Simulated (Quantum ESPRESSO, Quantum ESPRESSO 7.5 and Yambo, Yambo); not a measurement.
**A GW chain in Yambo: AgRhO2 (R-3m)**

Aim: the G0W0 gap of AgRhO2 (R-3m) on PBEsol, step by step.

Calculated with Quantum ESPRESSO 7.5 and Yambo 5.3.0; PBEsol and many-body steps on it, plane waves.

This is a report of a sequence of runs, with most program output left out.

## (1) Starting point

Symmetry: R-3m, No. 166, trigonal system. The conventional cell has a = 3.118 Å, b = 3.118 Å, c = 18.999 Å, α = 90.00°, β = 90.00°, γ = 120.00°. Ag has 2 O at 2.15 Å nearest. Nearest to Rh lie 6 O at 2.07 Å. O has 3 Rh at 2.07 Å and 1 Ag at 2.15 Å nearest. Farther neighbours and most contacts between anions are not listed.

The cell and positions are those that the Materials Project relaxed with its own functionals (PBE, PBE+U or r2SCAN), kept fixed.

## (2) Ground state

This step: Quantum ESPRESSO 7.5; DFT, PBEsol, plane waves, norm-conserving pseudopotentials.

The ground-state density comes first.

pw.in

```
&control
  calculation = 'scf'
  prefix = 'x'
  outdir = 'o'
  pseudo_dir = 'pseudo'
/
&system
  ibrav = 0
  nat = 4
  ntyp = 3
  ecutwfc = 80.0
  nbnd = 30
  force_symmorphic = .true.
/
&electrons
  conv_thr = 1e-10
  electron_maxstep = 80
  mixing_beta = 0.5
/
ATOMIC_SPECIES
  Ag 107.87 Ag.upf
  Rh 102.91 Rh.upf
  O 15.999 O.upf
CELL_PARAMETERS angstrom
  1.5592178274 0.9002148324 6.3331222100
  -1.5592178274 0.9002148324 6.3331222100
  0.0000000000 -1.8004296647 6.3331222100
ATOMIC_POSITIONS crystal
  Ag 0.0000000000 0.0000000000 0.0000000000
  Rh 0.5000000000 0.5000000000 0.5000000000
  O 0.8869750000 0.8869750000 0.8869750000
  O 0.1130250000 0.1130250000 0.1130250000
K_POINTS automatic
  8 8 8 0 0 0
```

The run is started by

```bash
$ OMP_NUM_THREADS=1 mpirun -n 4 pw.x -nk 4 -in pw.in > pw.out
```

Wall time 2.8 min (4 MPI ranks of Arm Neoverse V1, shared host); peak memory 0.48 GiB.

Numbers from this step:

```yaml
total_energy: -8299.4769 eV
gap: 0.5658 eV
k_of_the_valence_top: 0, 0.375, -0.375
k_of_the_conduction_bottom: 0, 0.375, 0.375
least_direct_gap: 0.6964 eV
```

The gap is indirect, with the least direct gap 0.13 eV higher.

## (3) Bands along the symmetry lines

Levels along a band path, at the cheap level, show where the edges lie and whether the meshes to come will hold them.

pw.in

```
&control
  calculation = 'bands'
  prefix = 'x'
  outdir = 'o'
  pseudo_dir = 'pseudo'
/
&system
  ibrav = 0
  nat = 4
  ntyp = 3
  ecutwfc = 80.0
  nbnd = 30
  force_symmorphic = .true.
/
&electrons
  conv_thr = 1e-9
  electron_maxstep = 80
  diago_full_acc = .true.
  diago_thr_init = 5e-6
/
ATOMIC_SPECIES
  Ag 107.87 Ag.upf
  Rh 102.91 Rh.upf
  O 15.999 O.upf
CELL_PARAMETERS angstrom
  1.5592178274 0.9002148324 6.3331222100
  -1.5592178274 0.9002148324 6.3331222100
  0.0000000000 -1.8004296647 6.3331222100
ATOMIC_POSITIONS crystal
  Ag 0.0000000000 0.0000000000 0.0000000000
  Rh 0.5000000000 0.5000000000 0.5000000000
  O 0.8869750000 0.8869750000 0.8869750000
  O 0.1130250000 0.1130250000 0.1130250000
K_POINTS crystal
  59
  0.00000000 0.00000000 0.00000000 1
  0.06250000 0.06250000 0.06250000 1
  0.12500000 0.12500000 0.12500000 1
  0.18750000 0.18750000 0.18750000 1
  0.25000000 0.25000000 0.25000000 1
  0.31250000 0.31250000 0.31250000 1
  0.37500000 0.37500000 0.37500000 1
  0.43750000 0.43750000 0.43750000 1
  0.50000000 0.50000000 0.50000000 1
  0.53998293 0.46001707 0.50000000 1
  0.57996585 0.42003415 0.50000000 1
  0.61994878 0.38005122 0.50000000 1
  0.65993170 0.34006830 0.50000000 1
  0.69991463 0.30008537 0.50000000 1
  0.73989755 0.26010245 0.50000000 1
  0.77988048 0.22011952 0.50000000 1
  0.81986340 0.18013660 0.50000000 1
  0.50000000 -0.18013660 0.18013660 1
  0.50000000 -0.15761953 0.15761953 1
  0.50000000 -0.13510245 0.13510245 1
  0.50000000 -0.11258538 0.11258538 1
  0.50000000 -0.09006830 0.09006830 1
  0.50000000 -0.06755123 0.06755123 1
  0.50000000 -0.04503415 0.04503415 1
  0.50000000 -0.02251707 0.02251707 1
  0.50000000 0.00000000 0.00000000 1
  0.43750000 0.00000000 0.00000000 1
  0.37500000 0.00000000 0.00000000 1
  0.31250000 0.00000000 0.00000000 1
  0.25000000 0.00000000 0.00000000 1
  0.18750000 0.00000000 0.00000000 1
  0.12500000 0.00000000 0.00000000 1
  0.06250000 0.00000000 0.00000000 1
  0.00000000 0.00000000 0.00000000 1
  0.04250854 -0.04250854 0.00000000 1
  0.08501707 -0.08501707 0.00000000 1
  0.12752561 -0.12752561 0.00000000 1
  0.17003415 -0.17003415 0.00000000 1
  0.21254269 -0.21254269 0.00000000 1
  0.25505122 -0.25505122 0.00000000 1
  0.29755976 -0.29755976 0.00000000 1
  0.34006830 -0.34006830 0.00000000 1
  0.65993170 0.00000000 0.34006830 1
  0.63994024 0.00000000 0.36005976 1
  0.61994878 0.00000000 0.38005122 1
  0.59995731 0.00000000 0.40004269 1
  0.57996585 0.00000000 0.42003415 1
  0.55997439 0.00000000 0.44002561 1
  0.53998293 0.00000000 0.46001707 1
  0.51999146 0.00000000 0.48000854 1
  0.50000000 0.00000000 0.50000000 1
  0.43750000 0.00000000 0.43750000 1
  0.37500000 0.00000000 0.37500000 1
  0.31250000 0.00000000 0.31250000 1
  0.25000000 0.00000000 0.25000000 1
  0.18750000 0.00000000 0.18750000 1
  0.12500000 0.00000000 0.12500000 1
  0.06250000 0.00000000 0.06250000 1
  0.00000000 0.00000000 0.00000000 1
```

Run time: 28 s. Hardware: 4 MPI ranks; peak memory 0.32 GiB; 1.9 min of CPU time.

Numbers from this step:

| Item | Value |
| --- | --- |
| gap | 0.4268 eV |
| k of the valence top | 0.6399, 0, 0.3601 |
| k of the conduction bottom | 0.3125, 0, 0.3125 |
| least direct gap | 0.6799 eV |

The gap is 0.427 eV, −0.139 eV from the run before at this level.

Electronic bands along the path, in eV, zero at the top of the highest filled band:

| point | band 21 | band 22 | band 23 | band 24 | band 25 | band 26 | band 27 | band 28 |
| --- | --- | --- | --- | --- | --- | --- | --- | --- |
| Γ | -2.78 | -1.54 | -1.54 | -0.98 | 1.17 | 2.78 | 2.78 | 5.47 |
| halfway | -2.35 | -1.54 | -1.54 | -0.37 | 1.35 | 2.72 | 2.72 | 4.76 |
| T | -2.09 | -1.55 | -1.55 | -0.04 | 1.88 | 2.65 | 2.65 | 3.92 |
| halfway | -2.46 | -0.89 | -0.79 | -0.22 | 0.85 | 2.18 | 3.05 | 6.61 |
| H2 | -2.00 | -1.25 | -0.32 | -0.01 | 1.97 | 1.98 | 4.73 | 5.68 |
| jump to H0 | -2.00 | -1.25 | -0.32 | -0.01 | 1.97 | 1.98 | 4.73 | 5.68 |
| halfway | -1.63 | -1.25 | -0.36 | -0.29 | 1.91 | 2.11 | 3.49 | 5.70 |
| L | -1.45 | -1.25 | -0.69 | -0.42 | 1.89 | 2.55 | 2.56 | 5.23 |
| halfway | -2.87 | -1.07 | -0.59 | -0.58 | 1.46 | 1.95 | 2.51 | 7.28 |
| Γ | -2.78 | -1.54 | -1.54 | -0.98 | 1.17 | 2.78 | 2.78 | 5.47 |
| halfway | -2.76 | -0.86 | -0.46 | -0.45 | 1.23 | 1.83 | 2.73 | 7.81 |
| S0 | -2.00 | -1.26 | -0.30 | -0.02 | 1.96 | 1.98 | 5.00 | 5.43 |
| jump to S2 | -2.00 | -1.26 | -0.30 | -0.02 | 1.96 | 1.98 | 5.00 | 5.43 |
| halfway | -2.14 | -1.01 | -0.57 | -0.12 | 1.90 | 2.30 | 3.23 | 5.82 |
| F | -2.23 | -0.93 | -0.69 | -0.31 | 1.83 | 2.43 | 2.68 | 5.83 |
| halfway | -2.91 | -1.09 | -0.63 | -0.41 | 0.77 | 2.57 | 2.65 | 6.73 |
| Γ | -2.78 | -1.54 | -1.54 | -0.98 | 1.17 | 2.78 | 2.78 | 5.47 |

## (4) Empty states on the mesh, 4×4×4 mesh, 183 bands

The sums over transitions need many empty states on a uniform mesh; this step solves for them.

pw.in

```
&control
  calculation = 'nscf'
  prefix = 'x'
  outdir = 'o'
  pseudo_dir = 'pseudo'
/
&system
  ibrav = 0
  nat = 4
  ntyp = 3
  ecutwfc = 80.0
  nbnd = 183
  force_symmorphic = .true.
/
&electrons
  conv_thr = 1e-9
  electron_maxstep = 80
  diago_full_acc = .true.
  diago_thr_init = 5e-6
/
ATOMIC_SPECIES
  Ag 107.87 Ag.upf
  Rh 102.91 Rh.upf
  O 15.999 O.upf
CELL_PARAMETERS angstrom
  1.5592178274 0.9002148324 6.3331222100
  -1.5592178274 0.9002148324 6.3331222100
  0.0000000000 -1.8004296647 6.3331222100
ATOMIC_POSITIONS crystal
  Ag 0.0000000000 0.0000000000 0.0000000000
  Rh 0.5000000000 0.5000000000 0.5000000000
  O 0.8869750000 0.8869750000 0.8869750000
  O 0.1130250000 0.1130250000 0.1130250000
K_POINTS automatic
  4 4 4 0 0 0
```

Run time: 72 s. Hardware: 4 MPI ranks; peak memory 0.54 GiB.

Numbers from this step:

```
gap                                                           : 0.6223 eV
k of the valence top                                          : -0.5, -0.5, -0.5
k of the conduction bottom                                    : 0.25, -0.5, -0.5
least direct gap                                              : 0.6964 eV
k points computed                                             : 13
lowest point of the top converged band, above the valence top : 109.2825 eV
```

On this mesh the gap is 0.622 eV. The earlier step found 0.566 eV, so this mesh misses an edge.

## (5) Conversion and set-up

This step: Yambo 5.3.0; conversion and set-up on PBEsol, plane waves, norm-conserving pseudopotentials.

The states are converted to the many-body program's format and the q mesh is built.

The run is started by

```bash
$ (cd o/x.save; p2y > p2y.log; mv SAVE ../..); yambo > setup.log
```

## (6) Screening and self-energy, 4×4×4 mesh, 183 bands, screening to 176.9 eV

G0W0 replaces the xc potential by the self-energy, built once from these orbitals. Only a window of levels is corrected, while the sums run over the empty bands that the input names.

This step: G0W0 on PBEsol, plane waves, norm-conserving pseudopotentials.

gw3.in

```
HF_and_locXC
gw0
dyson
ppa
em1d
rim_cut
RandQpts= 1000000
RandGvec= 1 RL
EXXRLvcs= 80 Ry
VXCRLvcs= 320 Ry
Chimod= "HARTREE"
% BndsRnXp
 1 | 183 |
%
NGsBlkXp= 13 Ry
% LongDrXp
 1 | 1 | 1 |
%
% GbndRnge
 1 | 183 |
%
DysSolver= "n"
ExtendOut
PPAPntXp= 27.21138 eV
% QPkrange
 13 | 13 | 23 | 26 |
 11 | 11 | 23 | 26 |
 1 | 1 | 23 | 26 |
%
```

The run is started by

```bash
$ OMP_NUM_THREADS=1 mpirun -n 4 yambo -F gw3.in -J gw3 -C gw3 > gw3.log
```

This step gave:

| Item | Value |
| --- | --- |
| G0W0 gap on the points computed | 1.056 eV |
| starting gap on the mesh | 0.6223 eV |
| k of the valence top | -0.5, -0.5, -0.5 |
| k of the conduction bottom | 0.25, -0.5, -0.5 |
| least direct G0W0 gap on the computed points | 1.119 eV |
| Z at the valence top | 0.7576 |
| Z at the conduction bottom | 0.7745 |

The gap on the mesh goes from 0.62 eV to 1.06 eV, a correction of +0.43 eV. The start differs from the 0.57 eV found before because the two sample other k points.

Limits: finite bands, cutoff and mesh; no spin polarisation; d shell near the gap, gap tends to lie low; d states lean on the start; no spin-orbit coupling. v1 is the top filled band, c1 the lowest empty one. Levels before and after the correction, in eV, zero at the valence-band top of each column:

|  | conduction bottom | valence top |
| --- | --- | --- |
| Kohn-Sham | 0.62 | 0.00 |
| G0W0 | 1.06 | 0.00 |

|  | level | energy (eV) |
| --- | --- | --- |
| Kohn-Sham | (0.25 -0.5 -0.5) v2 | -0.574 |
| Kohn-Sham | (0.25 -0.5 -0.5) v1 | -0.074 |
| Kohn-Sham | (0.25 -0.5 -0.5) c1 | 0.622 |
| Kohn-Sham | (0.25 -0.5 -0.5) c2 | 2.532 |
| Kohn-Sham | (-0.5 -0.5 -0.5) v2 | -1.517 |
| Kohn-Sham | (-0.5 -0.5 -0.5) v1 | 0.000 |
| Kohn-Sham | (-0.5 -0.5 -0.5) c1 | 1.916 |
| Kohn-Sham | (-0.5 -0.5 -0.5) c2 | 2.684 |
| G0W0 | (0.25 -0.5 -0.5) v2 | -0.626 |
| G0W0 | (0.25 -0.5 -0.5) v1 | -0.063 |
| G0W0 | (0.25 -0.5 -0.5) c1 | 1.056 |
| G0W0 | (0.25 -0.5 -0.5) c2 | 3.282 |
| G0W0 | (-0.5 -0.5 -0.5) v2 | -1.564 |
| G0W0 | (-0.5 -0.5 -0.5) v1 | 0.000 |
| G0W0 | (-0.5 -0.5 -0.5) c1 | 2.361 |
| G0W0 | (-0.5 -0.5 -0.5) c2 | 3.420 |

## (7) Where the time went

Times are wall times on the hardware named with each run, good to a factor of about two.

| step | time | memory (GiB) |
| --- | --- | --- |
| ground state | 2.8 min | 0.48 |
| bands along the symmetry lines | 28 s | 0.32 |
| empty states on the mesh | 72 s | 0.54 |

## (8) Outcome

| Property | Result |
| --- | --- |
| PBEsol gap | 0.43 eV, indirect |
| G0W0 gap on the mesh | 1.06 eV |
| G0W0 gap over the zone (rigid shift) | 0.86 eV |
| GW settings | 4×4×4 mesh, 183 bands, screening to 176.9 eV, Godby-Needs plasmon pole |
| known limits | not at the basis limit; no spin polarisation; d shell near the gap, gap tends to lie low; d states lean on the start; no spin-orbit coupling |

**Reading.** G0W0 moves the gap on the mesh from 0.62 eV to 1.06 eV (+0.43 eV), with Z of 0.76 and 0.77 at the edges. The mesh misses the band edges by 0.20 eV in all; a rigid shift gives 0.86 eV for the zone. Only 3 of the mesh's irreducible points were corrected, so a valley elsewhere could overtake. The dearest step here is «screening and self-energy». Bands and cutoff are finite, so the gap is not at the basis limit. The miss can reach some tenths of an eV and take either sign; the mesh is an error of its own. In the G0W0 run levels were corrected at 3 k points alone, so a gap called «on the mesh» is the least over those, and an edge elsewhere would be missed. A denser mesh or path gives a starting gap of 0.43 eV: the GW mesh misses a band edge, so its gaps are not the fundamental one. The runs have no spin polarisation. For a closed low-spin shell that is the natural state; where a d or f shell is open it is a constraint, and the gap is then not the crystal's own. A d shell, filled or nearly so, lies near the gap. One-shot GW converges very slowly in bands there, not always from below, and on a semilocal start the gap tends to come out low; starts rich in exact exchange can overshoot instead. With d states at the gap, one-shot GW leans hard on its start. The many-body steps are scalar-relativistic: spin-orbit coupling is not in them.

[Paths, hosts, dates, memory and timing lines, banners, echoed tables and standing remarks are left out of the program output.]

[Logs are printed without paths, hosts, clocks, repeated set-up lines and the standing remarks that a program may print on its own settings, such as how far it seeks lower states.]

[Runs of the session that timed out or met a known fault of the program may be left out.]

[Hosts, paths, dates, database ids (printed as entryN), source tags and the programs' standing remarks are cut or masked in the printed files.]
